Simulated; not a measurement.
**Predicting a coupling of RbVF3 from a short series in isotropic strain**

How does one exchange coupling of RbVF3 follow strain? One row of the series is withheld as a test of the fit.

Method: PBEsol with U = 3.2 eV on V d; plane-wave spin-polarised DFT, collinear, PAW, exchange couplings from one run's states; PAW set soft_1.

## Step 1: The structure

The structure is cubic, space group Pm-3m (No. 221). The conventional cell has a = 4.182 Å, b = 4.182 Å, c = 4.182 Å, α = 90.00°, β = 90.00°, γ = 90.00°. Nearest to Rb lie 12 F at 2.96 Å. V has 6 F at 2.09 Å nearest. F has 2 V at 2.09 Å and 4 Rb at 2.96 Å nearest. Farther neighbours and most contacts between anions are not listed.

## Step 2: The reference run

Contents of input.yaml:

```yaml
crystal:
  lattice:
    - [8.364, 0.0, 0.0]
    - [4.182, 4.182, 0.0]
    - [4.182, 0.0, 4.182]
  atoms:
    - { symbol: Rb, position: [0.0, 0.0, 0.0] }
    - { symbol: Rb, position: [0.5, 0.0, 0.0] }
    - { symbol: V, position: [0.75, 0.5, 0.5], spin: 2.2 }
    - { symbol: V, position: [0.25, 0.5, 0.5], spin: -2.2 }
    - { symbol: F, position: [0.0, 0.5, 0.0] }
    - { symbol: F, position: [0.5, 0.5, 0.0] }
    - { symbol: F, position: [0.5, 0.5, 0.5] }
    - { symbol: F, position: [0.0, 0.5, 0.5] }
    - { symbol: F, position: [0.0, 0.0, 0.5] }
    - { symbol: F, position: [0.5, 0.0, 0.5] }
magnetization:
  spin_polarized: true
kpoints:
  mp_grid: { grid: [4, 8, 8] }
  band_path:
    path:
      - [0.0, 0.0, 0.0]
      - [0.0, 0.5, 0.0]
      - [0.25, 0.625, 0.25]
      - [0.75, 0.75, 0.375]
      - [0.0, 0.0, 0.0]
      - [0.5, 0.5, 0.5]
      - [0.5, 0.75, 0.25]
    npoints: 11
hamiltonian:
  xc: pbesol
  hubbard:
    sites: [{ species: V, l: d, u_eff: 3.2, starting_ns: occupation_matrices }]
    projectors: ortho-atomic
  pseudopotentials: { kind: paw, paw: { folder: soft_1 }, xc_functional: pbe }
scf:
  occupations: { method: fermi_dirac, width: 0.05 }
  lower_state_search: "off"
output:
  write_bands: true
  eigenstates:
    nscf_kmesh: { grid: [4, 8, 8] }
    top_band: c86
    exchange_couplings: { magnetic: [{ species: V }] }
checkpoint:
  read: ground.run
```

Started as:

```console
$ dft run input.yaml --threads 4 --pin off --max-ram 8192MiB --backend cpu --events-out ev --progress --plain --runs-dir out
```

Numbers of over 12 decimals in the logs are rounded to 6 here.

Output:

```text
[...]
k-point 1 ↑: bands = [... 39 lower, 3.4453, 7.0685, 7.1010, 7.1010, 10.7951, 11.3927, 11.5061, 12.7689, ... 9 higher]
  k-point 2 ↑: bands = [... 39 lower, 3.4393, 7.0766, 7.1766, 7.1766, 11.3638, 11.4074, 11.7857, 12.7701, ... 9 higher]
  k-point 18 ↓: bands = [... 39 lower, 3.1791, 7.1717, 7.1913, 7.1913, 11.7868, 11.7868, 12.7259, 12.7461, ... 9 higher]
Occupation matrices written to <dir>
[key lines of the parts left out:]
SCF converged after 13 iterations
Magnetization: 0.0000 μB (43.0000 up, 43.0000 down)
Free energy (F): -17014.788003 eV
Fermi energy:    9.028710 eV
```

The job ended after 1.9 min (4 threads of Intel Xeon Platinum 8488C (Sapphire Rapids), shared host; peak memory 2.2 GiB; 7.3 min of CPU time).

The state is antiferromagnetic, the couplings are taken by the formula for constrained moments, and E = −Σ J_ij e_i·e_j over ordered pairs of unit vectors. The series follows the V–V pairs at 4.18 Å that are the strongest in this run. The other runs scale the cell and the atoms with it by 1 + ε, without relaxing, and converge the same order anew.

## Step 3: The series

| strain ε (%) | J (meV) | mean-field temperature (K) | largest moment (μB) | cheapest rotation on the mesh | gap |
| --- | --- | --- | --- | --- | --- |
| -4 | -4.677 | 218 | 2.15 | not negative | open |
| -2 | -3.58 | 167 | 2.20 | not negative | open |
| -1 | ? | ? | ? | ? | ? |
| 0 | -2.789 | 130 | 2.25 | not negative | open |
| +1 | -2.473 | 115 | 2.27 | not negative | open |
| +2 | -2.187 | 102 | 2.29 | not negative | open |
| +4 | -1.729 | 80.6 | 2.33 | not negative | open |

The cheapest rotation is the lowest energy of a small turn of the moments; a negative one marks a state that is not the lowest by its couplings. Wanted: J at strain ε = -1 %.

## Step 4: The fit

J is a net of several terms, and no law is assured; as a first guess try a power of the distance, |J| ∝ d^(−n), a straight line of ln|J| against ln(1 + ε): ln|J| = a + b ln(1 + ε), with n = −b.

| x = ln(1 + ε) | y = ln\|J\| | x − x̄ | y − ȳ | fit |
| --- | --- | --- | --- | --- |
| -0.04082 | 1.543 | -0.0421 | 0.529 | 1.536 |
| -0.02020 | 1.275 | -0.0215 | 0.262 | 1.280 |
| 0 | 1.026 | -0.00132 | 0.0125 | 1.030 |
| 0.009950 | 0.9054 | 0.00863 | -0.108 | 0.9061 |
| 0.01980 | 0.7825 | 0.0185 | -0.231 | 0.7838 |
| 0.03922 | 0.5475 | 0.0379 | -0.466 | 0.5428 |

With x̄ = 0.001325 and ȳ = 1.013, least squares gives b = Σ(x − x̄)(y − ȳ)/Σ(x − x̄)² = -12.41 and a = ȳ − b x̄ = 1.030. At x = -0.01005 the line gives y = 1.154, so J = -3.17 meV.

## Step 5: Outcome

```yaml
j_predicted_by_the_fit: -3.17 meV
j_of_the_withheld_run: -3.15 meV
mean_field_temperature_of_the_withheld_run: 147 K
largest_moment_of_the_withheld_run: 2.22 μB
its_cheapest_rotation_and_gap: not negative, open
```

**Reading.** The fit predicts -3.17 meV, and the withheld run gave -3.15 meV: a miss of under 1 %. The line holds the rows used within 1 % of J.

To bear in mind: Computed site moments are counted inside spheres whose size follows the cell. Atoms were strained with the cell and not relaxed. Temperatures are mean-field values for classical spins, which lie above the model's own transition. Against total energies, these couplings put the other orders at 11 meV («antiferro q=(0,1/2,1/2) +−», self-consistent 11), 22 meV («antiferro q=(0,0,1/2) +−», self-consistent 22) and 33 meV («ferro +», self-consistent 33) a magnetic atom above «antiferro q=(1/2,1/2,1/2) +−» (free energies at a smearing of 0.05 eV; pairs out to 10.2 Å, the last 1 Å of which moves the sums by up to 0.0025 meV; q in fractions of the reciprocal vectors of the smallest cell). The cell is a database entry; whether it is the phase that this substance takes at low temperature was not checked, so the results belong to this structure alone. The program's own search for lower states was off in the run that this rests on.

[Logs and program files are shortened in this print: banners, set-up blocks, solver, clock and traceback lines can be left out without a mark of their own.]

[Logs are printed without paths, hosts, clocks, repeated set-up lines and the standing remarks that a program may print on its own settings, such as how far it seeks lower states.]

[Hosts, paths, dates, database ids (printed as entryN), source tags and the programs' standing remarks are cut or masked in the printed files.]

[Where a cell is said to come from a database of computed structures, the database is the Materials Project.]
